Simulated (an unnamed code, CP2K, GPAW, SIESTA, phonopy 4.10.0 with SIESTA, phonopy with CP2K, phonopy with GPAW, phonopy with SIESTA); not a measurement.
# CdS (Hawleyite): phonons from several programs, part 2 of 3

How far do programs and bases agree on the phonons of CdS (Hawleyite)?

unnamed code; DFT PBE, scalar-relativistic, plane waves, PAW (first level; the others are named where they enter).

So far. Step 2 (A first look): A gap of 1.1 eV opens on this mesh, so the crystal is taken as an insulator; the start stands at 2.9 GPa. Step 4 (Tight relaxation): The pressure is down to 0.006 GPa, small enough for phonons. The relaxed cell has a = 5.926 Å (conventional setting).

## 5. Reference phonons by linear response

Linear response needs no supercell and no finite shift, so it serves as the reference. The response to a field is asked too, for the Born charges and infrared strengths. Its interpolated bands hold the LO-TO term, so only solved modes are compared with the displaced cells.

input.yaml reads:

```yaml
crystal:
  lattice:
    - [-2.9632113901, 0.0, 2.9632113901]
    - [0.0, 2.9632113901, 2.9632113901]
    - [-2.9632113901, 2.9632113901, 0.0]
  atoms:
    - { symbol: Cd, position: [0.0, 0.0, 0.0] }
    - { symbol: S, position: [0.25, 0.25, 0.25] }
kpoints:
  mp_grid: { grid: [8, 8, 8] }
hamiltonian:
  xc: pbe
scf:
  occupations: { method: fixed }
output:
  eigenvalues: true
phonons:
  method: dfpt
  qmesh: [2, 2, 2]
  temperatures: { t_max: 1000, t_step: 50 }
  qpath:
    path:
      - [[0.0, 0.0, 0.0], [0.0, 0.5, 0.5], [0.0, 0.625, 0.375]]
      - [[-0.375, 0.375, 0.0], [0.0, 0.0, 0.0], [0.0, 0.5, 0.0], [-0.25, 0.5, 0.25], [0.0, 0.5, 0.5]]
    npoints: 12
```

Launch:

```
$ dft run input.yaml --threads 4 --pin off --max-ram 17408MiB --backend cpu --events-out ev --progress --plain --runs-dir out
```

Numbers of over 12 decimals in the logs are rounded to 6 here.

The log of the run:

```text
Warning: phonons: the dynamical matrix that this run interpolates holds no multipole term above the dipole-dipole one, and a site of this crystal is no centre of inversion, so its interpolated transverse optical and acoustic branches and sound speeds can stay off near Gamma, and the density of states and the thermodynamics with them. What a run solves at a wave vector of phonons.qpoints, Gamma apart, where the deck admits one, is free of this, and under fd what a larger phonons.supercell samples
[...]
Crystal: 2 atoms, lattice volume = 52.038 Å³
Basis set: ecut = 420 eV, 965 PW (Γ), exchange–correlation on 60×60×60 points (8 copies of the dense FFT grid, shifted against one another)
Bands: 17, of which v1, the nominal top of the filled ones, is band 13 counted from 1 (12 counted from 0)
Symmetry: 24 space group operations
k-points: 29 of 512 (time reversal used)
[...]
SCF iter   1: F=—  HF=-9157.827778 eV  |F-HF|=—  |Δ(HF+E_count)|=         —  Δρ=6.00e-4  dr2=3.08e-4  ethr=1.77e-3  ⟨swp⟩=4.9  Hψ=2112  notcnv=0  defer=55
[...]
SCF iter   8: F=-9157.828470 eV  HF=-9157.828470 eV  |F-HF|=0.00e0  |Δ(HF+E_count)|=  9.64e-11  Δρ=2.85e-8  dr2=3.17e-13  ethr=1.00e-12  ⟨swp⟩=7.1  Hψ=2468  notcnv=0
SCF 1 converged in 8 iterations: F = -9157.828470 eV  dr2 = 3.17e-13
[...]
k-points: 95 of 512 (irreducible under 4 space group operations, time reversal used)
[...]
SCF iter   3: F=-9157.828470 eV  HF=-9157.828470 eV  |F-HF|=3.64e-12  |Δ(HF+E_count)|=  9.09e-12  Δρ=1.21e-7  dr2=6.26e-12  ethr=1.00e-12  ⟨swp⟩=1.0  Hψ=3610  notcnv=0
SCF 2 converged in 3 iterations: F = -9157.828470 eV  dr2 = 6.26e-12
DFPT response loops at Γ: preconditioner auto → none (the input reference at scf.mixing.eps_inf says where Resta's filter doesn't serve); β = 0.50; Broyden in place of MSR1
── the response to a field inside a basis, on 10×10×10 k-points: an SCF that follows is theirs, and a resumed run solves both again ──
Bands: 14, of which v1, the nominal top of the filled ones, is band 13 counted from 1 (12 counted from 0)
k-points: 110
[...]
Eigensolver: Dense (110 Hₖ)
SCF iter   1: F=—  HF=-9157.826858 eV  |F-HF|=—  |Δ(HF+E_count)|=         —  Δρ=3.13e-4  dr2=8.13e-6  ethr=1.00e-1
[...]
SCF iter   4: F=-9157.826865 eV  HF=-9157.826865 eV  |F-HF|=1.11e-8  |Δ(HF+E_count)|=   4.58e-8  Δρ=9.27e-6  dr2=3.15e-8  ethr=1.72e-9
SCF 1 converged in 4 iterations: F = -9157.826865 eV  dr2 = 3.15e-8
[...]
NSCF: frozen V_eff on 29 k-points
[...]
DFPT response loops at q = (0, 0, -0.5) (fractional): preconditioner auto → Resta (q_TF=auto, 2.430 Å⁻¹)  ε∞=7.6 (no band partly filled); β = 1.00, the filter's whole step (`scf.mixing.beta` (0.50) is not read by the response loops at its default; to damp them type it under 1.00, their step now; it binds the ground state too); Broyden in place of MSR1
[...]
SCF converged after 8 iterations
Free energy (F): -9157.828470 eV
[...]
Internal energy: -9157.828470 eV  (E = F + TS)
E sigma→0 (E₀):  -9157.828470 eV
Fermi energy:    6.254899 eV
[...]
--- Band table (eV; the first three rows and the last of 29) ---
  k-point 0: bands = [... 9 lower, -0.8898, 6.2549, 6.2549, 6.2549, 7.2966, 12.7865, 12.7865, 12.7865]
  k-point 1: bands = [... 9 lower, -0.8906, 5.2626, 6.1442, 6.1442, 8.1293, 12.5144, 12.9722, 12.9722]
  k-point 2: bands = [... 9 lower, -0.8858, 3.8771, 5.8940, 5.8940, 8.9297, 12.4743, 13.2632, 13.2632]
  k-point 28: bands = [... 9 lower, -0.3339, 2.5808, 4.1965, 4.2344, 11.4729, 11.6911, 13.3830, 14.2913]
--- Phonons (Γ-DFPT): 2 representative perturbations + reference (Σ response iterations 6) ---
  ASR residual: 2.449e-5 → 0.000e0 eV/Å²; symmetrization residual: 4.153e-7 eV/Å²
  ASR residual per site (eV/Å²): 7.86e-6 2.45e-5
  Γ frequencies (cm⁻¹): 0.00 0.00 0.00 216.02 216.02 216.02
  Unit cell's response to a homogeneous field: 3 representative field directions (Σ response iterations 15)
  ε∞ (high-frequency dielectric tensor):
        6.242745     0.000000     0.000000
        0.000000     6.242745     0.000000
        0.000000     0.000000     6.242745
  ε⁰ (static dielectric tensor): not given — the deck does not say what the cell's rigid motions are, and on a molecule in a box or a wire the rigid rotations would enter the sum over the modes at Γ. For a crystal or a slab, whose only rigid motions are the translations, set phonons.rigid_motions: translations.
  Born effective charges Z* (e; rows j = field, columns β = displacement):
    site 0:
         2.23096   -0.00000    0.00000
         0.00000    2.23096   -0.00000
         0.00000   -0.00000    2.23096
    site 1:
        -2.23096    0.00000   -0.00000
        -0.00000   -2.23096    0.00000
        -0.00000    0.00000   -2.23096
  Z* charge neutrality: 1.229e-4 e pre-enforcement
  solved inside a basis spanned on the 8×8×8 k-mesh, on 10×10×10 k-points transformed towards the longest dipole: ε∞ is read to err by 1.6e-2, Z* by 2.1e-2 e; Z* is corrected for what the basis lacks
  optical modes at Γ without the LO–TO term, one row a degenerate level:
      ω (cm⁻¹)  modes    IR ((D/Å)²/amu)
        216.02      3            13.8093
  optical modes at Γ + LO–TO along q̂ = [1.0000, 0.0000, 0.0000]:
      ω (cm⁻¹)  modes    IR ((D/Å)²/amu)
        216.02      2             9.2062
        277.28      1             4.6031
  optical modes at Γ + LO–TO along q̂ = [0.0000, 1.0000, 0.0000]:
      ω (cm⁻¹)  modes    IR ((D/Å)²/amu)
        216.02      2             9.2062
        277.28      1             4.6031
  optical modes at Γ + LO–TO along q̂ = [0.0000, 0.0000, 1.0000]:
      ω (cm⁻¹)  modes    IR ((D/Å)²/amu)
        216.02      2             9.2062
        277.28      1             4.6031
--- Phonons (arbitrary-q DFPT): 3 irreducible q on the 2×2×2 mesh ---
  q = [0.0000, 0.0000, 0.0000] (star 1, of the zone-centre solve; hermiticity 1.94e-7, symmetrization 5.11e-12): -0.00 0.00 0.00 216.02 216.02 216.02
  q = [0.0000, 0.0000, -0.5000] (star 4, 2 solved perturbations on 150 of 512 k-point pairs; hermiticity 2.80e-6, symmetrization 1.64e-12): 42.89 42.89 130.75 234.13 234.13 280.83
  q = [0.0000, -0.5000, -0.5000] (star 3, 4 solved perturbations in 308 linear systems a pass and spin channel, the states on 95 of 512 k-point pairs; hermiticity 1.79e-6, symmetrization 5.31e-13): 54.40 54.40 141.28 255.70 255.70 271.15
  sum rule: each row above includes the acoustic sum rule's correction from the zone centre's row sums; it moved no ω² by more than (0.46 cm⁻¹)²
  mesh force constants: q→R imaginary residual 1.46e-17; ASR residual 2.449e-5 → 0.000e0 eV/Å²; symmetrization residual 3.553e-15 eV/Å²
  interpolated dispersion: 75 rows × 6 modes
  density of states and harmonic sums: on the 18×18×18 q-mesh, interpolated from the force constants of a 2×2×2 supercell (with the dipole–dipole term)
  largest difference from the sums on the solved wave vectors: F 6.68e-2 eV, S 9.91e-5 and C_V 3.22e-5 eV/K
  zero-point energy: 0.061016 eV/cell   skipped modes (ω ≤ 0): 3   left out of the sums: 8.57e-5 of the cell's modes: C_V's classical limit lies that fraction below 3 k_B per atom; for a crystal, a wire or a layer, F and S can be off by more, and a phonons.interpolated_qmesh denser along its periods is the remedy for the sampling
```

The job ended after 31 s (4 threads of Arm Neoverse V1, shared host; peak memory 0.72 GiB; 1.9 min of CPU time).

Numbers from this step:

* sum-rule residual before enforcement: 2.45e-5 eV/Å²
* miss of the charge sum rule: 1.23e-4 e
* estimated error of the dielectric tensor: 0.01628
* estimated error of the Born charges: 0.02056 e
* lowest frequency on the path: 0 cm⁻¹
* share of modes beyond 3i cm⁻¹ on the dense interpolated mesh: 0
* mean frequency: 164.1 cm⁻¹
* Debye temperature (second moment): 349 K
* logarithmic mean frequency: 131.6 cm⁻¹
* highest optical zone-centre mode (no LO-TO term): 216.0 cm⁻¹
* lowest optical zone-centre mode: 216.0 cm⁻¹
* mean high-frequency dielectric constant: 6.243
* largest Born charge in size (third of the trace): 2.231 e
* highest mode moved by the LO-TO term: 277.3 cm⁻¹

Frequencies (cm⁻¹) at each irreducible wavevector; negative means imaginary. Frequencies by wavevector:

| q (fractions) | star | mode 1 | mode 2 | mode 3 | mode 4 | mode 5 | mode 6 |
| --- | --- | --- | --- | --- | --- | --- | --- |
| 0 0 0 | 1 | 0 | 0 | 0 | 216 | 216 | 216 |
| 0 0 -0.5 | 4 | 42.89 | 42.89 | 130.8 | 234.1 | 234.1 | 280.8 |
| 0 -0.5 -0.5 | 3 | 54.4 | 54.4 | 141.3 | 255.7 | 255.7 | 271.1 |

No LO-TO term; unit eigenvectors of the mass-weighted matrix. The modes at Γ (shares of kinetic energy by element, %):

| mode | frequency (cm⁻¹) | symmetry | Cd % | S % |
| --- | --- | --- | --- | --- |
| 1 | 0.0 | T2 | 78 | 22 |
| 2 | 0.0 | T2 | 78 | 22 |
| 3 | 0.0 | T2 | 78 | 22 |
| 4 | 216.0 | T2 | 22 | 78 |
| 5 | 216.0 | T2 | 22 | 78 |
| 6 | 216.0 | T2 | 22 | 78 |

Displacements in mode 4 (216.0 cm⁻¹), the largest set to 1:
```
Cd1  0.11 -0.08 -0.29
S2  -0.37  0.29  1.00
```

Transverse modes. Lines of the infrared spectrum (strongest = 100):

| position (cm⁻¹) | label | IR intensity ((D/Å)²/amu), degenerate modes summed, relative |
| --- | --- | --- |
| 216 | T2 | 100 |

The lowest mode on the 2×2×2 mesh, acoustic ones at Γ apart, lies at 43 cm⁻¹.

## 6. Displaced cells, SIESTA PBE SZ

Moving one atom of a 2×2×2 supercell by 0.01 Å and reading all forces gives a row of force constants; symmetry keeps the number of cells small. Strictly confined atomic orbitals (SZ) keep the basis small; forces then carry an error of the basis and a ripple from the real-space grid.

This step: DFT PBE, numerical atomic orbitals (SZ), PseudoDojo norm-conserving pseudopotentials converted to PSML (SIESTA 5.4.2).

forces.py reads:

```python
import os
import numpy as np
from ase.io import read, write
from ase.units import Rydberg
from ase.calculators.siesta import Siesta
from ase.calculators.siesta.parameters import Species
from glob import glob

def calculator(label):
    return Siesta(label='siesta', directory=label, command='mpirun -n 4 siesta < PREFIX.fdf > PREFIX.out', xc='PBE', basis_set='SZ',
                  energy_shift=0.01 * Rydberg, mesh_cutoff=500 * Rydberg, spin='non-polarized', pseudo_path=os.path.abspath('pseudo'), symlink_pseudos=True,
                  species=[Species(symbol=e, basis_set='SZ', pseudopotential=e + '.psml') for e in ['Cd', 'S']],
                  fdf_arguments={'kgrid.MonkhorstPack': ['4 0 0 0.0', '0 4 0 0.0', '0 0 4 0.0'], 'SCF.DM.Tolerance': 1e-6, 'MaxSCFIterations': 200, 'SCF.MustConverge': True,
                                 'ElectronicTemperature': '0.01 eV', 'SCF.Mixer.Weight': 0.2, 'SCF.Mixer.History': 8, 'Diag.ParallelOverK': True})

forces = []
for name in sorted(glob('POSCAR-*')):
    atoms = read(name, format='vasp')
    atoms.calc = calculator(name.replace('POSCAR', 'disp'))
    forces.append(atoms.get_forces())
    print(name, 'energy', round(atoms.get_potential_energy(), 6), 'eV  largest force', round(float(abs(forces[-1]).max()), 5), 'eV/A', flush=True)
np.save('forces.npy', np.array(forces))
```

POSCAR reads:

```
Cd S 
 1.0000000000000000
    -2.9632113901000001    0.0000000000000000    2.9632113901000001
     0.0000000000000000    2.9632113901000001    2.9632113901000001
    -2.9632113901000001    2.9632113901000001    0.0000000000000000
 Cd  S  
   1   1
Direct
 -0.0000000000000000  0.0000000000000000 -0.0000000000000000
  0.2500000000000000  0.2500000000000000  0.2500000000000000
```

displace.py reads:

```python
import phonopy
from phonopy.interface.calculator import read_crystal_structure, write_supercells_with_displacements

cell, info = read_crystal_structure('POSCAR', interface_mode='vasp')
ph = phonopy.Phonopy(cell, supercell_matrix=[2, 2, 2], primitive_matrix='P')
ph.generate_displacements(distance=0.01)
write_supercells_with_displacements('vasp', ph.supercell, ph.supercells_with_displacements)
ph.save('phonopy_disp.yaml')
print(len(ph.supercells_with_displacements), 'displaced supercells of', len(ph.supercell), 'atoms')
```

Launch:

```
$ python displace.py
$ python forces.py
```

The log of the run:

```text
POSCAR-001 energy -40523.060268 eV  largest force 0.05164 eV/A
POSCAR-002 energy -40523.060217 eV  largest force 0.05871 eV/A
```

The largest force components lie between 0.052 and 0.059 eV/Å.

## 7. Force constants by phonopy, SIESTA PBE SZ

Forces over shifts give the constants, symmetry fills in the rest, and the drift of the forces is removed so that the acoustic modes vanish at Γ. Only wavevectors that fit the supercell are exact.

phonons.py reads:

```python
import numpy as np
import phonopy

ph = phonopy.load('phonopy_disp.yaml', produce_fc=False, is_nac=False)
f = np.load('forces.npy')
ph.forces = f - f.mean(axis=1, keepdims=True)
ph.produce_force_constants()
ph.symmetrize_force_constants()
ph.run_mesh([2, 2, 2], is_gamma_center=True)
for q, w, x in zip(ph.mesh.qpoints, ph.mesh.weights, ph.mesh.frequencies):
    print('q', np.round(q, 4), 'weight', w, 'THz', np.round(x, 3))
ph.run_mesh([15, 15, 15], is_gamma_center=True)
ph.run_thermal_properties(temperatures=[100, 300], cutoff_frequency=0.05)
for t, F, S, C in zip(*ph.thermal_properties.thermal_properties):
    print(f'T {t:.0f} K  F {F:.3f} kJ/mol  S {S:.3f} J/K/mol  Cv {C:.3f} J/K/mol')
```

Launch:

```
$ python phonons.py
```

The log of the run:

```text
q [0. 0. 0.] weight 1 THz [-0.     0.     0.     7.083  7.083  7.083]
q [-0.5  0.   0. ] weight 4 THz [1.115 1.115 4.97  7.869 7.869 9.497]
q [-0.5 -0.5  0. ] weight 3 THz [1.933 1.933 4.957 8.548 8.897 8.897]
T 100 K  F 5.415 kJ/mol  S 26.775 J/K/mol  Cv 28.900 J/K/mol
T 300 K  F -4.686 kJ/mol  S 69.579 J/K/mol  Cv 45.957 J/K/mol
```

Numbers from this step:

- share of modes beyond 3i cm⁻¹ on the dense interpolated mesh: 4.00e-4
- mean frequency: 184.1 cm⁻¹
- Debye temperature (second moment): 390 K
- logarithmic mean frequency: 146.1 cm⁻¹
- lowest frequency on the path: -3.975 cm⁻¹
- highest optical zone-centre mode (no LO-TO term): 236.3 cm⁻¹
- lowest optical zone-centre mode: 236.3 cm⁻¹
- lowest mode on the q mesh (acoustic ones at the zone centre apart): 37.2 cm⁻¹
- zero-point energy per atom: 34.21 meV
- heat capacity at 300 K: 22.99 J/(mol atoms K)
- vibrational entropy at 300 K: 34.85 J/(mol atoms K)

No LO-TO term; unit eigenvectors of the mass-weighted matrix. Modes at Γ, with each element's share of the kinetic energy:

| mode | frequency (cm⁻¹) | symmetry | Cd % | S % |
| --- | --- | --- | --- | --- |
| 1 | 0.0 | T2 | 78 | 22 |
| 2 | 0.0 | T2 | 78 | 22 |
| 3 | 0.0 | T2 | 78 | 22 |
| 4 | 236.3 | T2 | 22 | 78 |
| 5 | 236.3 | T2 | 22 | 78 |
| 6 | 236.3 | T2 | 22 | 78 |

Frequencies (cm⁻¹) at each irreducible wavevector; negative means imaginary. Frequencies by wavevector:

| q (fractions) | star | mode 1 | mode 2 | mode 3 | mode 4 | mode 5 | mode 6 |
| --- | --- | --- | --- | --- | --- | --- | --- |
| 0 0 0 | 1 | 0 | 0 | 0 | 236.3 | 236.3 | 236.3 |
| -0.5 0 0 | 4 | 37.2 | 37.2 | 165.8 | 262.5 | 262.5 | 316.8 |
| -0.5 -0.5 0 | 3 | 64.48 | 64.48 | 165.4 | 285.1 | 296.8 | 296.8 |

(Continued in part 3 of 3.)

[Host names and launcher messages were left out of these logs when they were recorded.]

[Logs are printed without paths, hosts, clocks, repeated set-up lines and the standing remarks that a program may print on its own settings, such as how far it seeks lower states.]

[Hosts, paths, dates, database ids (printed as entryN), source tags and the programs' standing remarks are cut or masked in the printed files.]
